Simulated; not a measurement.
## Magnetic state of YMnNi4 from several starts

Does YMnNi4 prefer parallel or opposed moments?

Calculated with an electronic-structure code; LDA; plane-wave spin-polarised DFT, collinear, default PAW files, self-consistent single point.

## Step 1: The starting structure

The structure is cubic, space group F-43m (No. 216). Conventional cell: a = 6.945 Å, b = 6.945 Å, c = 6.945 Å, α = 90.00°, β = 90.00°, γ = 90.00°. Nearest to Y lie 12 Ni at 2.88 Å and 4 Mn at 3.01 Å. Nearest to Mn lie 12 Ni at 2.88 Å and 4 Y at 3.01 Å. Nearest to Ni lie 6 Ni at 2.44 to 2.47 Å and 3 Mn at 2.88 Å and 3 Y at 2.88 Å. Farther neighbours are not listed.

As a file:

```
Y Mn Ni
1.0
     0.00000    3.47246    3.47246
     3.47246    0.00000    3.47246
     3.47246    3.47246    0.00000
Y Mn Ni
1 1 4
Cartesian
  0.0000 0.0000 0.0000
  1.7362 1.7362 1.7362
  2.6097 2.6097 4.3352
  2.6097 4.3352 2.6097
  4.3352 2.6097 2.6097
  4.3352 4.3352 4.3352
```

## Step 2: Start 1: ferro +++++

A self-consistent run from these starting moments shows which magnetic state they lead to.

All moments start parallel, the simplest order.

Input file input.yaml:

```yaml
crystal:
  lattice:
    - [0.0, 3.472464, 3.472464]
    - [3.472464, 0.0, 3.472464]
    - [3.472464, 3.472464, 0.0]
  atoms:
    - { symbol: "Y", position: [0.0, 0.0, 0.0] }
    - { symbol: Mn, position: [0.25, 0.25, 0.25], spin: 3.5 }
    - { symbol: Ni, position: [0.62422433, 0.62422433, 0.127327], spin: 1.0 }
    - { symbol: Ni, position: [0.62422433, 0.127327, 0.62422433], spin: 1.0 }
    - { symbol: Ni, position: [0.127327, 0.62422433, 0.62422433], spin: 1.0 }
    - { symbol: Ni, position: [0.62422433, 0.62422433, 0.62422433], spin: 1.0 }
magnetization:
  spin_polarized: true
kpoints:
  mp_grid: { grid: [8, 8, 8] }
hamiltonian:
  xc: lda
scf:
  occupations: { method: fermi_dirac, width: 0.1 }
  lower_state_search: "off"
checkpoint:
  write: ground.run
  compress: false
  write_wavefunctions: false
  write_every: 100000
```

Launch:

```sh
$ dft run input.yaml --threads 4 --pin off --max-ram 8192MiB --backend cpu --events-out ev --progress --plain --runs-dir out
```

Numbers of over 12 decimals in the logs are rounded to 6 here.

What it wrote:

```text
Engine: dft, aarch64-unknown-linux-gnu
Pseudopotentials: kind: paw
Pseudopotential: Y, paw, valence charge 11, recommended cutoff 420 eV (normal), Y.paw
Pseudopotential: Mn, paw, valence charge 15, recommended cutoff 420 eV (normal), Mn.paw
Pseudopotential: Ni, paw, valence charge 18, recommended cutoff 420 eV (normal), Ni.paw
Functional definition: SPW92
  exchange = slater_x
  correlation = pw_c
Crystal: 6 atoms, lattice volume = 83.742 Å³
Basis set: ecut = 420 eV, 1639 PW (Γ)
Bands: 64, of which v1, the nominal top of the filled ones, is band 49 counted from 1 (48 counted from 0)
Symmetry: 24 space group operations
Space group: F-43m (ITA 216), of the structure as read, at distance tolerance 4.4e-5 Å
Magnetic group: BNS 216.74 (UNI 1576), of the structure as read, at distance tolerance 4.4e-5 Å
k-points: 29 of 512 (time reversal used)
Non-local potential: Y, projectors of the file, l = 0: 3, l = 1: 2, l = 2: 2, l = 3: 1
Non-local potential: Mn, projectors of the file, l = 0: 3, l = 1: 2, l = 2: 3, l = 3: 1
Non-local potential: Ni, projectors of the file, l = 0: 3, l = 1: 2, l = 2: 3, l = 3: 1
PAW form: soft (Blöchl's): semilocal exchange-correlation on the pseudo side does not see the compensation charge
PAW frozen core: Y, regenerated for the run's functional, and the local potential with it (the file was generated under x = pbe(κ = 0.804, μ = 0.219515), c = pbe(β = 0.066725))
PAW frozen core: Mn, regenerated for the run's functional, and the local potential with it (the file was generated under x = pbe(κ = 0.804, μ = 0.219515), c = pbe(β = 0.066725))
PAW frozen core: Ni, regenerated for the run's functional, and the local potential with it (the file was generated under x = pbe(κ = 0.804, μ = 0.219515), c = pbe(β = 0.066725))
PAW one-centre angular grid: Y, 590 points (default); XC on 64 Gauss nodes
PAW one-centre angular grid: Mn, 590 points (default); XC on 64 Gauss nodes
PAW one-centre angular grid: Ni, 590 points (default); XC on 64 Gauss nodes
Initial density: superposition of atomic densities (chi_scale 0.1, normalization cell, long waves kept (reshape's long-wave potential 0.00 eV rms))
Starting moments: Σ|m| = 7.5 μB on 5 of 6 sites
Initial wavefunctions: pseudopotential atomic-orbital guess
Functional: x = slater, c = lda
SCF iter   1: F=—  HF=-30681.603753 eV  |F-HF|=—  |Δ(HF+E_count)|=         —  Δρ=7.03e-2 (↑5.56e-2 ↓7.03e-2)  dr2=8.44e0  dr2_m=1.84e0  M=5.400 μB ∫|m|=5.633 μB  β_m=0.30  ethr=3.10e-3  ⟨swp⟩=5.4  Hψ=11354  notcnv=0  defer=58
preconditioner: auto → Kerker (q_TF=auto, 2.801 Å⁻¹)  [metal: Δε(μ)=0.016 eV  Ē_g=9.006 eV  σ=0.100 eV  W_gap=0.04  n_scr=26 (ndim 8)  ℏωp=30.4 eV  f_vac=0.000  D(μ)=5.17/eV (n_scr^D=58)]
spin=Collinear: Kerker preconditioning applied to the charge; magnetization (m = ρ↑ − ρ↓) channel mixes plain (no charge-response kernel on spin).
SCF iter   2: F=—  HF=-30681.331431 eV  |F-HF|=—  |Δ(HF+E_count)|=   2.72e-1  Δρ=5.00e-2 (↑5.00e-2 ↓1.75e-2)  dr2=1.34e0  dr2_m=5.26e-1  M=5.717 μB ∫|m|=6.047 μB  β_m=0.30  ethr=3.10e-3  ⟨swp⟩=2.5  Hψ=6440  notcnv=0  defer=267
SCF iter   3: F=—  HF=-30681.338107 eV  |F-HF|=—  |Δ(HF+E_count)|=   6.68e-3  Δρ=5.03e-2 (↑1.84e-2 ↓5.03e-2)  dr2=1.88e0  dr2_m=8.47e-1  M=5.525 μB ∫|m|=5.832 μB  β_m=0.30  ethr=1.37e-3  ⟨swp⟩=2.5  Hψ=5374  notcnv=0  defer=267
SCF iter   4: F=—  HF=-30681.332074 eV  |F-HF|=—  |Δ(HF+E_count)|=   6.03e-3  Δρ=2.95e-2 (↑1.86e-2 ↓2.95e-2)  dr2=6.09e-1  dr2_m=4.10e-1  M=5.515 μB ∫|m|=5.839 μB  β_m=0.30  ethr=1.37e-3  ⟨swp⟩=2.0  Hψ=4611  notcnv=0  defer=272
SCF iter   5: F=—  HF=-30681.297453 eV  |F-HF|=—  |Δ(HF+E_count)|=   3.46e-2  Δρ=2.10e-2 (↑2.10e-2 ↓8.95e-3)  dr2=6.54e-1  dr2_m=5.87e-2  M=5.474 μB ∫|m|=5.841 μB  β_m=0.30  ethr=6.21e-4  ⟨swp⟩=2.3  Hψ=5633  notcnv=0  defer=272
SCF iter   6: F=—  HF=-30681.287933 eV  |F-HF|=—  |Δ(HF+E_count)|=   9.52e-3  Δρ=1.30e-2 (↑1.30e-2 ↓1.07e-2)  dr2=8.92e-3  dr2_m=1.05e-1  M=5.444 μB ∫|m|=5.802 μB  β_m=0.30  ethr=6.21e-4  ⟨swp⟩=2.0  Hψ=4301  notcnv=0  defer=271
SCF iter   7: F=—  HF=-30681.300878 eV  |F-HF|=—  |Δ(HF+E_count)|=   1.29e-2  Δρ=1.13e-2 (↑1.13e-2 ↓6.89e-3)  dr2=1.73e-2  dr2_m=6.30e-2  M=5.422 μB ∫|m|=5.784 μB  β_m=0.30  ethr=9.10e-6  ⟨swp⟩=2.0  Hψ=5676  notcnv=0  defer=271
SCF iter   8: F=—  HF=-30681.307411 eV  |F-HF|=—  |Δ(HF+E_count)|=   6.53e-3  Δρ=8.77e-3 (↑8.77e-3 ↓7.50e-3)  dr2=2.43e-3  dr2_m=5.04e-2  M=5.398 μB ∫|m|=5.756 μB  β_m=0.30  ethr=9.10e-6  ⟨swp⟩=1.0  Hψ=3484  notcnv=0  defer=271
Mixer restart at iter 8: flushing history
spin-set hold released at iteration 8 (site moments contracting): the magnetisation degrees of freedom join the quasi-Newton model from the next iteration; the mixer history was flushed
SCF iter   9: F=—  HF=-30681.312136 eV  |F-HF|=—  |Δ(HF+E_count)|=   4.72e-3  Δρ=7.74e-3 (↑6.61e-3 ↓7.74e-3)  dr2=2.57e-3  dr2_m=3.93e-2  M=5.376 μB ∫|m|=5.729 μB  β_m=0.65  ethr=2.48e-6  ⟨swp⟩=1.7  Hψ=3877  notcnv=0  defer=271
SCF iter  10: F=—  HF=-30681.330065 eV  |F-HF|=—  |Δ(HF+E_count)|=   1.79e-2  Δρ=8.73e-3 (↑8.73e-3 ↓6.06e-3)  dr2=1.49e-1  dr2_m=2.10e-3  M=5.307 μB ∫|m|=5.654 μB  β_m=0.24  ethr=2.48e-6  ⟨swp⟩=2.3  Hψ=7003  notcnv=0  defer=271  recentre
SCF iter  11: F=—  HF=-30681.318550 eV  |F-HF|=—  |Δ(HF+E_count)|=   1.15e-2  Δρ=4.60e-3 (↑3.86e-3 ↓4.60e-3)  dr2=1.18e-3  dr2_m=1.37e-2  M=5.327 μB ∫|m|=5.663 μB  β_m=0.51  ethr=2.48e-6  ⟨swp⟩=2.0  Hψ=7078  notcnv=0  defer=271
SCF iter  12: F=—  HF=-30681.321493 eV  |F-HF|=—  |Δ(HF+E_count)|=   2.94e-3  Δρ=7.93e-4 (↑7.93e-4 ↓6.46e-4)  dr2=6.97e-4  dr2_m=1.89e-4  M=5.248 μB ∫|m|=5.550 μB  β_m=0.75  ethr=1.21e-6  ⟨swp⟩=2.0  Hψ=5725  notcnv=0  defer=271
SCF iter  13: F=—  HF=-30681.321589 eV  |F-HF|=—  |Δ(HF+E_count)|=   9.63e-5  Δρ=8.03e-4 (↑5.07e-4 ↓8.03e-4)  dr2=1.17e-3  dr2_m=5.84e-5  M=5.240 μB ∫|m|=5.536 μB  β_m=0.88  ethr=7.11e-7  ⟨swp⟩=1.0  Hψ=3531  notcnv=0  defer=271
SCF iter  14: F=—  HF=-30681.321550 eV  |F-HF|=—  |Δ(HF+E_count)|=   3.95e-5  Δρ=2.80e-4 (↑2.80e-4 ↓1.93e-4)  dr2=1.24e-4  dr2_m=2.04e-6  M=5.239 μB ∫|m|=5.531 μB  β_m=0.63  ethr=7.11e-7  ⟨swp⟩=1.5  Hψ=3832  notcnv=0  defer=271
SCF iter  15: F=—  HF=-30681.321530 eV  |F-HF|=—  |Δ(HF+E_count)|=   1.98e-5  Δρ=7.84e-5 (↑5.17e-5 ↓7.84e-5)  dr2=8.89e-6  dr2_m=5.39e-7  M=5.238 μB ∫|m|=5.531 μB  β_m=0.82  ethr=1.27e-7  ⟨swp⟩=2.0  Hψ=4729  notcnv=0  defer=271
SCF iter  16: F=—  HF=-30681.321530 eV  |F-HF|=—  |Δ(HF+E_count)|=   3.24e-7  Δρ=6.12e-5 (↑3.40e-5 ↓6.12e-5)  dr2=6.25e-6  dr2_m=1.62e-7  M=5.238 μB ∫|m|=5.530 μB  β_m=0.91  ethr=9.07e-9  ⟨swp⟩=1.0  Hψ=3440  notcnv=0  defer=271
SCF iter  17: F=-30681.321529 eV  HF=-30681.321529 eV  |F-HF|=4.60e-8  |Δ(HF+E_count)|=   3.87e-7  Δρ=3.20e-6 (↑3.20e-6 ↓2.83e-6)  dr2=5.44e-8  dr2_m=1.53e-10  M=5.238 μB ∫|m|=5.530 μB  ethr=1.02e-10  ⟨swp⟩=2.0  Hψ=10211  notcnv=0
SCF 1 converged in 17 iterations: F = -30681.321529 eV  dr2 = 5.44e-8
  greatest PAW one-centre occupation: 1.003 electrons in one spin orbital (limit 2), on the Mn atom at site 1 (counted from 0), in its partial waves of l = 1
SCF converged after 17 iterations
Magnetization: 5.2378 μB (51.6189 up, 46.3811 down)
Absolute magnetization: 5.5313 μB (∫|ρ↑−ρ↓|, with the PAW one-centre terms)
Spin contamination: 0.1568 ħ² per cell (⟨S²⟩ above its minimum at these occupations)
Per-site moments (μB) at R_I (Å): [(-0.010774, 1.188352), (3.838519, 1.187012), (0.339838, 1.006569), (0.339838, 1.006569), (0.339838, 1.006569), (0.339838, 1.006569)]
Free energy (F): -30681.321529 eV
Harris-Foulkes:  -30681.321529 eV  (|F-HF|=4.60e-8)
Internal energy: -30681.154494 eV  (E = F + TS)
E sigma→0 (E₀):  -30681.238012 eV
Entropy (-TS):   -0.167035 eV (-27.839 meV/atom)
Fermi energy:    15.253881 eV
--- Per-component energies (eV) ---
  E_band       = -1595.272012
  E_kinetic    = 1743.729724
  E_local      = -18606.391132  (includes V_loc(G=0)·N_el)
  E_nonlocal   = 2860.010208
  E_hartree    = 7827.171968
  E_xc         = -622.172078
  E_vxc        = -780.819416  (∫ρ·V_xc dr)
  E_paw        = -10224.268764  (= ΣΔE_a)
  E_vpaw       = -2466.151986  (= ΣTr[D̂ρ^β])
  E_aug_tail   = 0.001897  (compensation charges beyond the density's cutoff)
  E_ewald      = -13661.686337
  E_core_change = 2.450021  (= ΣΔE_core)
  E_smearing   = -0.167035  (= −TS)
  E_closure    = -0.000000  (closes the sum)
  Σ components = -30681.321529   (vs F -30681.321529, Δ=0.00e0)
```

The job ended after 11 s (4 threads of Arm Neoverse V2, shared host; peak memory 0.54 GiB; 41 s of CPU time).

Site moment by atom:

```
atom  site moment (μB)
  Y1             -0.01
 Mn2              3.84
 Ni3              0.34
 Ni4              0.34
 Ni5              0.34
 Ni6              0.34
```

The run ends ferromagnetic, with moments up to 3.84 μB.

## Step 3: Start 2: ferri +++−−

Opposed moments come next; the k mesh has the same density, so that energies compare.

input.yaml, the sections that differ from step 2:

```yaml
crystal:
  lattice:
    - [0.0, 3.472464, 3.472464]
    - [3.472464, 0.0, 3.472464]
    - [3.472464, 3.472464, 0.0]
  atoms:
    - { symbol: "Y", position: [0.0, 0.0, 0.0] }
    - { symbol: Mn, position: [0.25, 0.25, 0.25], spin: 3.5 }
    - { symbol: Ni, position: [0.62422433, 0.62422433, 0.127327], spin: 1.0 }
    - { symbol: Ni, position: [0.62422433, 0.127327, 0.62422433], spin: 1.0 }
    - { symbol: Ni, position: [0.127327, 0.62422433, 0.62422433], spin: -1.0 }
    - { symbol: Ni, position: [0.62422433, 0.62422433, 0.62422433], spin: -1.0 }
output:
  write_density: true
  write_potential: true
  elf: true
  volumetric_format: npy
# magnetization, kpoints, hamiltonian, scf, checkpoint: as in step 2
```

What it wrote:

```text
[...]
Crystal: 6 atoms, lattice volume = 83.742 Å³
Basis set: ecut = 420 eV, 1639 PW (Γ)
Bands: 64, of which v1, the nominal top of the filled ones, is band 49 counted from 1 (48 counted from 0)
Symmetry: 4 space group operations
[...]
k-points: 95 of 512 (time reversal used)
[...]
Starting moments: Σ|m| = 7.5 μB on 5 of 6 sites
[...]
SCF iter   1: F=—  HF=-30681.434968 eV  |F-HF|=—  |Δ(HF+E_count)|=         —  Δρ=8.00e-2 (↑8.00e-2 ↓7.69e-2)  dr2=1.11e1  dr2_m=3.10e0  M=4.161 μB ∫|m|=5.178 μB  β_m=0.30  ethr=3.10e-3  ⟨swp⟩=5.1  Hψ=37216  notcnv=0  defer=383
[...]
SCF iter  24: F=-30681.321529 eV  HF=-30681.321529 eV  |F-HF|=6.17e-8  |Δ(HF+E_count)|=   1.86e-8  Δρ=5.91e-6 (↑3.60e-6 ↓5.91e-6)  dr2=6.37e-8  dr2_m=1.07e-9  M=5.238 μB ∫|m|=5.530 μB  ethr=1.02e-10  ⟨swp⟩=7.3  Hψ=34735  notcnv=0
SCF 1 converged in 24 iterations: F = -30681.321529 eV  dr2 = 6.37e-8
[...]
SCF converged after 24 iterations
Magnetization: 5.2378 μB (51.6189 up, 46.3811 down)
Absolute magnetization: 5.5313 μB (∫|ρ↑−ρ↓|, with the PAW one-centre terms)
[...]
Per-site moments (μB) at R_I (Å): [(-0.010771, 1.188352), (3.838569, 1.187012), (0.339826, 1.006569), (0.339826, 1.006569), (0.339809, 1.006569), (0.339809, 1.006569)]
Free energy (F): -30681.321529 eV
[...]
Internal energy: -30681.154499 eV  (E = F + TS)
E sigma→0 (E₀):  -30681.238014 eV
Entropy (-TS):   -0.167030 eV (-27.838 meV/atom)
Fermi energy:    15.253889 eV
[...]
--- Band table (eV; the first three rows and the last of 190) ---
  k-point 0 ↑: bands = [... 45 lower, 14.2340, 14.2340, 15.1774, 15.1774, 15.1774, 15.4909, 15.4909, 15.4909, ... 11 higher]
  k-point 1 ↑: bands = [... 45 lower, 14.3509, 14.3510, 14.8975, 14.8975, 14.9669, 15.1773, 15.6305, 15.6305, ... 11 higher]
  k-point 2 ↑: bands = [... 45 lower, 14.2072, 14.3823, 14.3823, 14.5602, 14.5602, 15.1773, 15.8204, 15.8204, ... 11 higher]
  k-point 94 ↓: bands = [... 45 lower, 14.8424, 15.3129, 15.3706, 16.2683, 16.2753, 16.2822, 16.3008, 16.7990, ... 11 higher]
```

Run time: 56 s. Hardware: 4 threads; peak memory 0.93 GiB; 3.6 min of CPU time.

Site moment by atom:

```
atom  site moment (μB)
  Y1             -0.01
 Mn2              3.84
 Ni3              0.34
 Ni4              0.34
 Ni5              0.34
 Ni6              0.34
```

The run ends ferromagnetic, with moments up to 3.84 μB; some typed moments turned over.

Spin density in the ac plane of a cell with a along [110], b along [-110] and c along [001] of the cube at fractional y = 0.000, with atoms of Y and Mn and Ni within 0.2 Å of it.

Ten even steps from '0' (0.0 e/Å³) to '9' (6.3 e/Å³), each cell a mean:
```
0000000000000000000000000000
0000000000000000000000000000
0000000000000000000000000000
0000013420000000000134200000
0000017930000000000179300000
0000013520000000000135200000
0000000000000000000000000000
0000000000000000000000000000
0000000000000000000000000000
0000000000000000000000000000
0000000000000000000000000000
0001100000110000011000001100
0000000000000000000000000000
0000000000000000000000000000
0000000000000000000000000000
0000000000000000000000000000
0000000000000000000000000000
0000000000000000000000000000
0000000000000000000000000000
```
Columns run along a (9.8 Å), rows up along c (6.9 Å), edges of the conventional cell, whose origin can differ from the input's. Atoms in or near the plane, at fractional coordinates: Y at (0.50, 0.00), Y at (0.00, 0.00), Mn at (0.75, 0.75), Mn at (0.25, 0.75), Ni at (0.88, 0.38), Ni at (0.38, 0.38), Ni at (0.62, 0.38), Ni at (0.12, 0.38).

Valence density in the ac plane of a cell with a along [110], b along [-110] and c along [001] of the cube at fractional y = 0.000, with atoms of Y and Mn and Ni within 0.2 Å of it. It is the smooth field of the valence electrons, not physical close to the nuclei.

Values in e/Å³, 10 rows by 16 columns, each cell a mean:
```
 3  1  0  0  0  0  0  2  3  1  0  0  0  0  0  2
 0  0  0  3  4  0  0  0  0  0  0  3  4  0  0  0
 0  0  0 10 15  1  0  0  0  0  0 10 15  1  0  0
 0  0  0  1  2  0  0  0  0  0  0  1  2  0  0  0
 0  0  0  0  0  0  0  0  0  0  0  0  0  0  0  0
 0  8 12  1  0  7 12  1  0  8 12  1  0  7 12  1
 1 13 20  1  1 12 20  1  1 13 20  1  1 12 20  1
 0  1  1  0  0  1  1  0  0  1  1  0  0  1  1  0
 1  0  0  0  0  0  0  1  1  0  0  0  0  0  0  1
 3  1  0  0  0  0  1  3  3  1  0  0  0  0  1  3
```
Columns run along a (9.8 Å), rows up along c (6.9 Å), edges of the conventional cell, whose origin can differ from the input's. Atoms in or near the plane, at fractional coordinates: Y at (0.50, 0.00), Y at (0.00, 0.00), Mn at (0.75, 0.75), Mn at (0.25, 0.75), Ni at (0.88, 0.38), Ni at (0.38, 0.38), Ni at (0.62, 0.38), Ni at (0.12, 0.38).

ELF in the ac plane of a cell with a along [110], b along [-110] and c along [001] of the cube at fractional y = 0.000, with atoms of Y and Mn and Ni within 0.2 Å of it. It is the smooth field of the valence electrons, not physical close to the nuclei.

Ten even steps from '_' (0.12) to '@' (0.86), each cell a mean:
```
##@@##..__::::::::..__==@@%%##@@##..__::::::::..__==@@%%
@@%%==____....__....__..**@@@@%%==____....__....__..**@@
==::______..::--..______..--==::______..::--..______..--
______..__--####++..__..__________..__--####++..__..____
::::::..__++@@@@##::__::::::::::::..__++@@@@##::__::::::
::::::..__--##%%++..__::::::::::::..__--##%%++..__::::::
....::::____::--..__..::::......::::____::--..__..::::..
..::::::::..____....::::::....::::::::..____....::::::..
::::........::::::......::::::::........::::::......::::
::........__..::..........::::........__..::..........::
....::----........::----........::----........::----....
....--**++::......--**++::......--**++::......--**++::..
....::==--........::====........::==--........::====....
::....::..__..::............::....::..__..::............
..........::::::::....................::::::::..........
..____..::::::::::::::..____..____..::::::::::::::..____
##++..__::::....::::..__--**##++..__::::....::::..__--**
@@@@++__..::::::::::__::%%@@@@@@++__..::::::::::__::%%@@
++@@##..__::::::::..__==@@##++@@##..__::::::::..__==@@##
```
Columns run along a (9.8 Å), rows up along c (6.9 Å), edges of the conventional cell, whose origin can differ from the input's. Atoms in or near the plane, at fractional coordinates: Y at (0.50, 0.00), Y at (0.00, 0.00), Mn at (0.75, 0.75), Mn at (0.25, 0.75), Ni at (0.88, 0.38), Ni at (0.38, 0.38), Ni at (0.62, 0.38), Ni at (0.12, 0.38).

## Step 4: Start 3: antiferro q=(0,0,1/2) +−+−+−+−−+

Wavevectors q are in fractions of the reciprocal vectors of the first cell as typed.

This order needs a doubled cell of 12 atoms.

Input file input.yaml:

```yaml
crystal:
  lattice:
    - [0.0, 3.472464, 3.472464]
    - [3.472464, 0.0, 3.472464]
    - [6.944928, 6.944928, 0.0]
  atoms:
    - { symbol: "Y", position: [0.0, 0.0, 0.0] }
    - { symbol: "Y", position: [0.0, 0.0, 0.5] }
    - { symbol: Mn, position: [0.25, 0.25, 0.125], spin: 3.5 }
    - { symbol: Mn, position: [0.25, 0.25, 0.625], spin: -3.5 }
    - { symbol: Ni, position: [0.62422433, 0.62422433, 0.0636635], spin: 1.0 }
    - { symbol: Ni, position: [0.62422433, 0.62422433, 0.5636635], spin: -1.0 }
    - { symbol: Ni, position: [0.62422433, 0.127327, 0.312112165], spin: 1.0 }
    - { symbol: Ni, position: [0.62422433, 0.127327, 0.812112165], spin: -1.0 }
    - { symbol: Ni, position: [0.127327, 0.62422433, 0.312112165], spin: 1.0 }
    - { symbol: Ni, position: [0.127327, 0.62422433, 0.812112165], spin: -1.0 }
    - { symbol: Ni, position: [0.62422433, 0.62422433, 0.312112165], spin: -1.0 }
    - { symbol: Ni, position: [0.62422433, 0.62422433, 0.812112165], spin: 1.0 }
magnetization:
  spin_polarized: true
kpoints:
  mp_grid: { grid: [8, 8, 4] }
hamiltonian:
  xc: lda
scf:
  occupations: { method: fermi_dirac, width: 0.1 }
  lower_state_search: "off"
checkpoint:
  write: ground.run
  compress: false
  write_wavefunctions: false
  write_every: 100000
```

What it wrote:

```text
[...]
Crystal: 12 atoms, lattice volume = 167.484 Å³
Basis set: ecut = 420 eV, 3261 PW (Γ)
Bands: 127, of which v1, the nominal top of the filled ones, is band 98 counted from 1 (97 counted from 0)
Symmetry: 2 space group operations
[...]
k-points: 78 of 256 (time reversal used)
[...]
Starting moments: Σ|m| = 15 μB on 10 of 12 sites
[...]
Free energy (F): -61362.565958 eV
[...]
Internal energy: -61362.203745 eV  (E = F + TS)
E sigma→0 (E₀):  -61362.384852 eV
Entropy (-TS):   -0.362213 eV (-30.184 meV/atom)
Fermi energy:    15.255323 eV
[...]
[key lines of the parts left out:]
SCF converged after 22 iterations
Magnetization: 0.0000 μB (98.0000 up, 98.0000 down)
```

Wall time 74 s (4 threads); peak memory 2 GiB.

Site moment by atom:

```csv
atom,site moment (μB)
Y1,-0.01
Y2,0.01
Mn3,3.87
Mn4,-3.87
Ni5,0.16
Ni6,-0.16
Ni7,0.08
Ni8,-0.08
Ni9,0.08
Ni10,-0.08
Ni11,0.08
Ni12,-0.08
```

The run ends antiferromagnetic, with moments up to 3.87 μB; some typed moments fell under 0.15 μB, 6.43 meV an atom above the first run in free energy.

(Continued in part 2 of 2.)

[Logs and program files are shortened in this print: banners, set-up blocks, solver, clock and traceback lines can be left out without a mark of their own.]

[Logs are printed without paths, hosts, clocks, repeated set-up lines and the standing remarks that a program may print on its own settings, such as how far it seeks lower states.]

[Hosts, paths, dates, database ids (printed as entryN), source tags and the programs' standing remarks are cut or masked in the printed files.]

[Where a cell is said to come from a database of computed structures, the database is the Materials Project.]
